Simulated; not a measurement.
# C (Fd-3m): H_i (10-fold void), q = +1

Aim: the structure, spin and electronic states of H_i (10-fold void) in C (Fd-3m) with charge +1. The model is a cell of 128 host atoms with 1 H put in.

Method: plane-wave PAW DFT, PBEsol; relaxation and single points of a defect supercell at fixed charge in a uniform background.

## (1) Set-up

The cell holds 129 atoms: 128 C and 1 H. Its edges and angles: a = 10.052 Å, b = 10.052 Å, c = 10.052 Å, α = 60.0°, β = 60.0°, γ = 60.0°. It derives from C (space group Fd-3m). Nearest the centre at fractional (0.188, 0.688, 0.688): H129 at 0.00 Å, C61 at 1.54 Å, C55 at 1.54 Å, C31 at 1.54 Å, C63 at 1.54 Å, C54 at 1.78 Å, C56 at 1.78 Å, C62 at 1.78 Å. The cell carries charge +1.

The host's dielectric constants go in as inputs: 5.87 for the electrons alone, 5.87 with the ions, computed on the host (DFPT, PBEsol).

The cell's shortest repeat is 10.1 Å.

## (2) Relaxing the atoms, PBEsol

Random displacements of about 0.05 Å break the site symmetry at the start, so that the relaxation can reach a distorted minimum if there is one. Forces are taken at one point at (¼, ¼, ¼). The cell holds 1 electron fewer than the neutral one, with a uniform background that keeps it neutral on the whole.

Input file qp1.relax/input.yaml:

```yaml
crystal:
  lattice:
    - [0.0, 7.10752372, 7.10752372]
    - [7.10752372, 0.0, 7.10752372]
    - [7.10752372, 7.10752372, 0.0]
  atoms:
    - { symbol: C, position: [0.0, 0.0, 0.0] }
    - { symbol: C, position: [0.0625, 0.0625, 0.0625] }
[... 2 atom lines left out ...]
    - { symbol: C, position: [0.0, 0.0, 0.5] }
    - { symbol: C, position: [0.0625, 0.0625, 0.5625] }
    - { symbol: C, position: [0.0, 0.0, 0.75] }
[... 9 atom lines left out ...]
    - { symbol: C, position: [0.0, 0.5, 0.0] }
    - { symbol: C, position: [0.0625, 0.5625, 0.0625] }
[... 3 atom lines left out ...]
    - { symbol: C, position: [0.0625, 0.5625, 0.5625] }
    - { symbol: C, position: [0.0, 0.5, 0.75] }
    - { symbol: C, position: [0.0625, 0.5625, 0.8125] }
    - { symbol: C, position: [0.0, 0.75, 0.0] }
[... 3 atom lines left out ...]
    - { symbol: C, position: [0.0, 0.75, 0.5] }
    - { symbol: C, position: [0.0625, 0.8125, 0.5625] }
    - { symbol: C, position: [0.0, 0.75, 0.75] }
    - { symbol: C, position: [0.0625, 0.8125, 0.8125] }
[... 2 atom lines left out ...]
    - { symbol: C, position: [0.25, 0.0, 0.25] }
[... 1 atom line left out ...]
    - { symbol: C, position: [0.25, 0.0, 0.5] }
[... 1 atom line left out ...]
    - { symbol: C, position: [0.25, 0.0, 0.75] }
[... 1 atom line left out ...]
    - { symbol: C, position: [0.25, 0.25, 0.0] }
[... 5 atom lines left out ...]
    - { symbol: C, position: [0.25, 0.25, 0.75] }
    - { symbol: C, position: [0.3125, 0.3125, 0.8125] }
    - { symbol: C, position: [0.25, 0.5, 0.0] }
[... 3 atom lines left out ...]
    - { symbol: C, position: [0.25, 0.5, 0.5] }
    - { symbol: C, position: [0.3125, 0.5625, 0.5625] }
    - { symbol: C, position: [0.25, 0.5, 0.75] }
    - { symbol: C, position: [0.3125, 0.5625, 0.8125] }
    - { symbol: C, position: [0.25, 0.75, 0.0] }
[... 1 atom line left out ...]
    - { symbol: C, position: [0.25, 0.75, 0.25] }
    - { symbol: C, position: [0.3125, 0.8125, 0.3125] }
    - { symbol: C, position: [0.25, 0.75, 0.5] }
    - { symbol: C, position: [0.3125, 0.8125, 0.5625] }
    - { symbol: C, position: [0.25, 0.75, 0.75] }
    - { symbol: C, position: [0.3125, 0.8125, 0.8125] }
[... 14 atom lines left out ...]
    - { symbol: C, position: [0.5, 0.25, 0.75] }
[... 5 atom lines left out ...]
    - { symbol: C, position: [0.5, 0.5, 0.5] }
    - { symbol: C, position: [0.5625, 0.5625, 0.5625] }
    - { symbol: C, position: [0.5, 0.5, 0.75] }
[... 3 atom lines left out ...]
    - { symbol: C, position: [0.5, 0.75, 0.25] }
[... 1 atom line left out ...]
    - { symbol: C, position: [0.5, 0.75, 0.5] }
[... 1 atom line left out ...]
    - { symbol: C, position: [0.5, 0.75, 0.75] }
[... 6 atom lines left out ...]
    - { symbol: C, position: [0.8125, 0.0625, 0.5625] }
    - { symbol: C, position: [0.75, 0.0, 0.75] }
[... 10 atom lines left out ...]
    - { symbol: C, position: [0.8125, 0.5625, 0.0625] }
[... 6 atom lines left out ...]
    - { symbol: C, position: [0.75, 0.75, 0.0] }
[... 5 atom lines left out ...]
    - { symbol: C, position: [0.75, 0.75, 0.75] }
    - { symbol: C, position: [0.8125, 0.8125, 0.8125] }
    - { symbol: H, position: [0.1875, 0.6875, 0.6875] }
  host:
    repeats: [4, 4, 4]
    atoms:
      - { symbol: C, position: [0.0, 0.0, 0.0] }
      - { symbol: C, position: [0.25, 0.25, 0.25] }
total_charge: 1
basis:
  ecutwfc: 420
  xc_grid: 2
hamiltonian:
  xc: pbesol
  pseudopotentials: { kind: paw, paw: { folder: soft_1 }, xc_functional: pbe }
kpoints:
  mp_grid: { grid: [1, 1, 1], shift: [0.25, 0.25, 0.25] }
scf:
  occupations: { method: fixed }
  max_iter: 100
output:
  forces: true
  charged_corrections:
    epsilon: 5.87
    static_epsilon: 5.87
    defect_position: [0.1875, 0.6875, 0.6875]
relax:
  f_tol: 0.02
  max_steps: 80
  random_displacement: { amplitude: 0.05, seed: 19 }
checkpoint:
  write: "../qp1.relax.run"
  compress: false
  write_wavefunctions: true
  write_every: 100000
```

Launch:

```bash
$ dft run input.yaml --threads 4 --pin off --max-ram 7536MiB --backend cpu --events-out ev --progress --plain --runs-dir out
```

Numbers of over 12 decimals in the logs are rounded to 6 here.

The log of the run:

```text
[... repeated set-up lines and file paths are left out, and long positions are rounded to six places ...]
Engine: dft, aarch64-unknown-linux-gnu
Pseudopotentials: kind: paw
Pseudopotential: C, paw, valence charge 4, recommended cutoff 420 eV (normal), soft_1/C.paw
Pseudopotential: H, paw, valence charge 1, recommended cutoff 420 eV (normal), soft_1/H.paw
Functional definition: PBEsol
  exchange = pbesol_x
  correlation = pbesol_c
Crystal: 129 atoms, lattice volume = 718.100 Å³
Basis set: ecut = 420 eV, 14163 PW (Γ), exchange–correlation on 144×144×144 points (8 copies of the dense FFT grid, shifted against one another)
Bands: 385, of which v1, the nominal top of the filled ones, is band 256 counted from 1 (255 counted from 0)
Symmetry: 1 space group operations
k-points: 1
Non-local potential: C, projectors of the file, l = 0: 2, l = 1: 2, l = 2: 1
Non-local potential: H, projectors of the file, l = 0: 2, l = 1: 1
PAW form: soft (Blöchl's): semilocal exchange-correlation on the pseudo side does not see the compensation charge
PAW frozen core: C, regenerated for the run's functional, and the local potential with it (the file was generated under x = pbe(κ = 0.804, μ = 0.219515), c = pbe(β = 0.066725))
PAW one-centre angular grid: C, 110 points (default); XC on 64 Gauss nodes
PAW one-centre angular grid: H, 110 points (default); XC on 64 Gauss nodes
Initial density: superposition of atomic densities (chi_scale 0.1, normalization cell, long waves kept (reshape's long-wave potential 0.04 eV rms))
Initial wavefunctions: pseudopotential atomic-orbital guess
Functional: x = pbesol(κ = 0.804, μ = 0.123457), c = pbesol(β = 0.046)
SCF iter   1: F=—  HF=-31626.459237 eV  |F-HF|=—  |Δ(HF+E_count)|=         —  Δρ=1.41e-1  dr2=1.01e2  ethr=3.10e-3  ⟨swp⟩=4.0  Hψ=1306  notcnv=0  defer=122
preconditioner: auto → Resta (q_TF=auto, 2.579 Å⁻¹)  ε∞=4.3  [insulator: Δε(μ)=2.835 eV  Ē_g=17.242 eV  n_scr=180 (ndim 8)  ℏωp=31.4 eV  f_vac=0.000  ε∞_Penn≈4.3]
SCF iter   2: F=—  HF=-31598.785054 eV  |F-HF|=—  |Δ(HF+E_count)|=    2.77e1  Δρ=7.66e-2  dr2=3.04e1  ethr=3.10e-3  ⟨swp⟩=3.0  Hψ=657  notcnv=0  defer=122
SCF iter   3: F=—  HF=-31587.041648 eV  |F-HF|=—  |Δ(HF+E_count)|=    1.17e1  Δρ=6.47e-3  dr2=1.41e-1  ethr=3.10e-3  ⟨swp⟩=3.0  Hψ=527  notcnv=0  defer=124
SCF iter   4: F=—  HF=-31587.146070 eV  |F-HF|=—  |Δ(HF+E_count)|=   1.04e-1  Δρ=1.85e-3  dr2=1.95e-2  ethr=2.76e-5  ⟨swp⟩=3.0  Hψ=594  notcnv=0  defer=127
SCF iter   5: F=—  HF=-31587.147204 eV  |F-HF|=—  |Δ(HF+E_count)|=   1.13e-3  Δρ=3.08e-4  dr2=3.74e-4  ethr=3.81e-6  ⟨swp⟩=2.0  Hψ=511  notcnv=0  defer=127
SCF iter   6: F=—  HF=-31587.146773 eV  |F-HF|=—  |Δ(HF+E_count)|=   4.31e-4  Δρ=7.32e-5  dr2=2.12e-5  ethr=7.31e-8  ⟨swp⟩=2.0  Hψ=518  notcnv=0  defer=126
SCF iter   7: F=-31587.146780 eV  HF=-31587.146781 eV  |F-HF|=9.16e-7  |Δ(HF+E_count)|=   8.59e-6  Δρ=1.90e-5  dr2=1.87e-6  ethr=1.95e-9  ⟨swp⟩=4.0  Hψ=945  notcnv=0
SCF 1 converged in 7 iterations: F = -31587.146780 eV  dr2 = 1.87e-6
  greatest PAW one-centre occupation: 0.654 electrons in one spin orbital (limit 2), on the C atom at site 21 (counted from 0), in its partial waves of l = 0
relax step   1: F+E_penalty+E_count = -31587.14678050 eV  Δ(F+E_penalty+E_count) = +0.000e0 eV  max|allowed force component| = 3.506e0 eV/Å  Δτ_max = 0.0000 Å  (7 SCF iters, dr2 threshold 1.00e-5 eV, accepted)
[... the SCF cycles and remarks between the steps are left out from here to the last step ...]
relax step   2: F+E_penalty+E_count = -31592.80394690 eV  Δ(F+E_penalty+E_count) = -5.657e0 eV  max|allowed force component| = 1.800e0 eV/Å  Δτ_max = 0.0589 Å  (5 SCF iters, dr2 threshold 1.00e-4 eV, accepted)
relax step   3: F+E_penalty+E_count = -31594.32385667 eV  Δ(F+E_penalty+E_count) = -1.520e0 eV  max|allowed force component| = 5.254e-1 eV/Å  Δτ_max = 0.1955 Å  (5 SCF iters, dr2 threshold 1.00e-4 eV, accepted)
relax step   4: F+E_penalty+E_count = -31594.48982775 eV  Δ(F+E_penalty+E_count) = -1.660e-1 eV  max|allowed force component| = 9.159e-1 eV/Å  Δτ_max = 0.1740 Å  (4 SCF iters, dr2 threshold 2.35e-5 eV, accepted)
relax step   5: F+E_penalty+E_count = -31594.64927807 eV  Δ(F+E_penalty+E_count) = -1.595e-1 eV  max|allowed force component| = 1.182e0 eV/Å  Δτ_max = 0.1957 Å  (4 SCF iters, dr2 threshold 7.15e-5 eV, accepted)
relax step   6: F+E_penalty+E_count = -31594.82416404 eV  Δ(F+E_penalty+E_count) = -1.749e-1 eV  max|allowed force component| = 1.541e0 eV/Å  Δτ_max = 0.1952 Å  (5 SCF iters, dr2 threshold 1.00e-4 eV, accepted)
relax step   7: F+E_penalty+E_count = -31594.94092751 eV  Δ(F+E_penalty+E_count) = -1.168e-1 eV  max|allowed force component| = 3.929e-1 eV/Å  Δτ_max = 0.2000 Å  (5 SCF iters, dr2 threshold 1.00e-4 eV, accepted)
relax step   8: F+E_penalty+E_count = -31594.95706638 eV  Δ(F+E_penalty+E_count) = -1.614e-2 eV  max|allowed force component| = 2.956e-1 eV/Å  Δτ_max = 0.2000 Å  (5 SCF iters, dr2 threshold 1.00e-5 eV, accepted)
relax step   9: F+E_penalty+E_count = -31594.95386572 eV  Δ(F+E_penalty+E_count) = +3.201e-3 eV  max|allowed force component| = 1.552e-1 eV/Å  Δτ_max = 0.2000 Å  (5 SCF iters, dr2 threshold 5.68e-6 eV, rejected (line search))
relax step  10: F+E_penalty+E_count = -31594.93050790 eV  Δ(F+E_penalty+E_count) = +2.656e-2 eV  max|allowed force component| = 1.059e0 eV/Å  Δτ_max = 0.1000 Å  (6 SCF iters, rejected (line search))
relax step  11: F+E_penalty+E_count = -31594.96448315 eV  Δ(F+E_penalty+E_count) = -7.417e-3 eV  max|allowed force component| = 8.123e-2 eV/Å  Δτ_max = 0.0327 Å  (6 SCF iters, accepted)
relax step  12: F+E_penalty+E_count = -31594.96425366 eV  Δ(F+E_penalty+E_count) = +2.295e-4 eV  max|allowed force component| = 8.100e-2 eV/Å  Δτ_max = 0.0449 Å  (5 SCF iters, dr2 threshold 4.98e-7 eV, rejected (line search))
SCF iter   1: F=—  HF=-31594.966047 eV  |F-HF|=—  |Δ(HF+E_count)|=         —  Δρ=6.67e-4  dr2=1.38e-3  ethr=2.68e-6  ⟨swp⟩=6.0  Hψ=729  notcnv=0  defer=127
SCF iter   2: F=—  HF=-31594.965830 eV  |F-HF|=—  |Δ(HF+E_count)|=   2.17e-4  Δρ=3.56e-4  dr2=3.52e-4  ethr=2.70e-7  ⟨swp⟩=2.0  Hψ=405  notcnv=0  defer=127
SCF iter   3: F=—  HF=-31594.965749 eV  |F-HF|=—  |Δ(HF+E_count)|=   8.08e-5  Δρ=3.48e-5  dr2=6.14e-6  ethr=6.87e-8  ⟨swp⟩=2.0  Hψ=518  notcnv=0  defer=125
SCF iter   4: F=—  HF=-31594.965056 eV  |F-HF|=—  |Δ(HF+E_count)|=   6.93e-4  Δρ=7.06e-6  dr2=2.04e-7  ethr=1.20e-9  ⟨swp⟩=2.0  Hψ=518  notcnv=0  defer=123
SCF iter   5: F=-31594.965056 eV  HF=-31594.965056 eV  |F-HF|=3.04e-9  |Δ(HF+E_count)|=   1.80e-8  Δρ=1.85e-6  dr2=1.64e-8  ethr=1.95e-11  ⟨swp⟩=4.0  Hψ=949  notcnv=0
SCF 13 converged in 5 iterations: F = -31594.965056 eV  dr2 = 1.64e-8
relax step  13: F+E_penalty+E_count = -31594.96505615 eV  Δ(F+E_penalty+E_count) = -5.730e-4 eV  max|allowed force component| = 1.089e-2 eV/Å  Δτ_max = 0.0115 Å  (5 SCF iters, accepted)
NSCF: frozen V_eff on 1 k-points
the band table was solved once a step of the walk had ended and its energy, with any forces and stress, was formed, with the checks that follow a solve (1794 applications of the Hamiltonian). They found nothing against the state; [...]
SCF converged after 5 iterations
Free energy (F): -31594.965056 eV
Harris-Foulkes:  -31594.965056 eV  (|F-HF|=3.04e-9)
Internal energy: -31594.965056 eV  (E = F + TS)
E sigma→0 (E₀):  -31594.965056 eV
Fermi energy:    13.364051 eV
--- Per-component energies (eV) ---
  E_band       = 2285.467506
  E_kinetic    = 11535.141026
  E_local      = -6978.122927  (includes V_loc(G=0)·N_el)
  E_nonlocal   = 2937.661140
  E_hartree    = 1659.861460
  E_xc         = -6075.464633
  E_vxc        = -7527.055675  (∫ρ·V_xc dr)
  E_paw        = -12299.762311  (= ΣΔE_a)
  E_vpaw       = -1001.880499  (= ΣTr[D̂ρ^β])
  E_aug_tail   = 0.001592  (compensation charges beyond the density's cutoff)
  E_ewald      = -22376.981265
  E_core_change = 2.700862  (= ΣΔE_core)
  E_smearing   = -0.000000  (= −TS)
  E_closure    = 0.000000  (closes the sum)
  E_deformation_potential = 21.851357  (in the stress; not in F)
  Σ components = -31594.965056   (vs F -31594.965056, Δ=0.00e0)
--- Forces (eV/Å), atoms counted from 1 ---
  atom   1  C     -0.00000449    -0.00081830    -0.00028649
  atom   2  C      0.00068918     0.00021272     0.00009463
  [... 27 atoms left out ...]
  atom  30  C     -0.00187730     0.00203144    -0.00007866
  atom  31  C      0.00553995    -0.00691062    -0.01089196
  atom  32  C     -0.00578416     0.00021869    -0.00251227
  [... 21 atoms left out ...]
  atom  54  C      0.00107477    -0.00251273    -0.00217609
  atom  55  C      0.00159432    -0.00642599    -0.00510408
  atom  56  C      0.00178881     0.00284544     0.00150222
  [... 4 atoms left out ...]
  atom  61  C      0.00166039    -0.00179774    -0.00334482
  atom  62  C      0.00068723    -0.00111038     0.00140494
  atom  63  C      0.00305645     0.00154311     0.00015498
  [... 65 atoms left out ...]
  atom 129  H     -0.00048479     0.00683085     0.00789643
  max |Σ_I F_I| component: 2.14e-5 eV/Å
--- Charged-cell corrections in eV (Makov–Payne, q = +1.000 e, ε = 5.870) ---
  F (periodic)     = -31594.965056  (uncorrected; the corrections below are reported, never added to it)
  E_corr1          = +0.395605  (monopole, q²α_M/2εL)
  F Makov-Payne    = -31594.569451  (F + E_corr1; no measured alignment; for a localised charge, not one spread in a band: unchecked)
  no potential alignment in this run, which stands beside a crystal: run the host's input off dft write-host-input, and read the two finished runs by dft place-levels (neither reads a slab, a wire or a sheet, whose cell leaves a vacuum)
--- Band table (eV) ---
  k-point 0: bands = ["-8.1879", "-7.3375", "-6.8654", "-6.6499", [... 377 left out ...] "24.4912", "24.5110", "24.5474", "24.5751"]
--- Relaxed structure (13 steps of the walk, 10 accepted, 0 SCFs on fresh bases) ---
  F+E_penalty+E_count = -31594.96505615 eV   max|allowed force component| = 1.089e-2 eV/Å
  atoms:
    - { symbol: C, position: [0.000805, -0.000115, -0.000594] }
    - { symbol: C, position: [0.063652, 0.061628, 0.062155] }
    [... 27 atoms left out ...]
    - { symbol: C, position: [0.063100, 0.815349, 0.558748] }
    - { symbol: C, position: [-0.006925, 0.769342, 0.741601] }
    - { symbol: C, position: [0.062425, 0.820046, 0.811694] }
    [... 21 atoms left out ...]
    - { symbol: C, position: [0.313638, 0.561149, 0.561894] }
    - { symbol: C, position: [0.256285, 0.492502, 0.749520] }
    - { symbol: C, position: [0.314149, 0.561214, 0.812563] }
    [... 4 atoms left out ...]
    - { symbol: C, position: [0.250924, 0.749470, 0.499960] }
    - { symbol: C, position: [0.313640, 0.812737, 0.561587] }
    - { symbol: C, position: [0.251496, 0.750916, 0.748614] }
    [... 65 atoms left out ...]
    - { symbol: H, position: [0.096050, 0.657453, 0.789356] }
```

Elapsed: 2.8 min, on 4 threads of Arm Neoverse V1, shared host; peak memory 1.9 GiB.

The steps of the relaxation:

| step | energy less that of the first step (eV) | largest force component (eV/Å) |
| --- | --- | --- |
| 1 | 0.0000 | 3.5058 |
| 2 | -5.6572 | 1.8001 |
| 3 | -7.1771 | 0.5254 |
| 4 | -7.3430 | 0.9159 |
| 5 | -7.5025 | 1.1819 |
| 6 | -7.6774 | 1.5411 |
| 7 | -7.7941 | 0.3929 |
| 8 | -7.8103 | 0.2956 |
| 9 | -7.8071 | 0.1552 |
| 10 | -7.7837 | 1.0588 |
| 11 | -7.8177 | 0.0812 |
| 12 | -7.8175 | 0.0810 |
| 13 | -7.8183 | 0.0109 |

Relaxation steps 9, 10, 12 were tried and not accepted.

The atoms that moved most (Å, from the sites as typed, ahead of the random displacement, the mean shift of all atoms taken out):

| atom | dx | dy | dz | length |
| --- | --- | --- | --- | --- |
| H129 | 0.513 | 0.071 | -0.861 | 1.005 |
| C24 | -0.098 | 0.084 | -0.104 | 0.166 |
| C31 | 0.081 | -0.112 | 0.091 | 0.165 |
| C32 | 0.051 | -0.009 | 0.055 | 0.076 |
| C55 | -0.054 | 0.038 | -0.006 | 0.066 |
| C7 | 0.022 | -0.016 | 0.034 | 0.044 |
| C48 | -0.028 | 0.026 | -0.005 | 0.039 |
| C30 | -0.003 | -0.025 | 0.027 | 0.037 |

The largest force component ends at 0.0109 eV/Å, within the tolerance of 0.02 eV/Å. The energy fell by 7.82 eV, counted from the randomly displaced start.

Neighbours of H129 at the end:

| atom | distance (Å) |
| --- | --- |
| C31 | 1.166 |
| C24 | 1.189 |
| C32 | 1.604 |
| C55 | 1.689 |
| C63 | 1.984 |
| C56 | 1.990 |
| C17 | 2.044 |
| C30 | 2.137 |

Among the atoms that came to bonding distance: C24–H129 1.19 Å (from 1.78); C31–H129 1.17 Å (from 1.54).

(Continued in part 2 of 2.)

[Logs are printed without paths, hosts, clocks, repeated set-up lines and the standing remarks that a program may print on its own settings, such as how far it seeks lower states.]

[Hosts, paths, dates, database ids (printed as entryN), source tags and the programs' standing remarks are cut or masked in the printed files.]

[A defect's name tells the site on which it was built; relaxed atoms can leave that site.]

[For some hosts the program warned that the k-mesh of the response run may be too coarse for force constants and the static dielectric constant; such warnings are not shown here.]
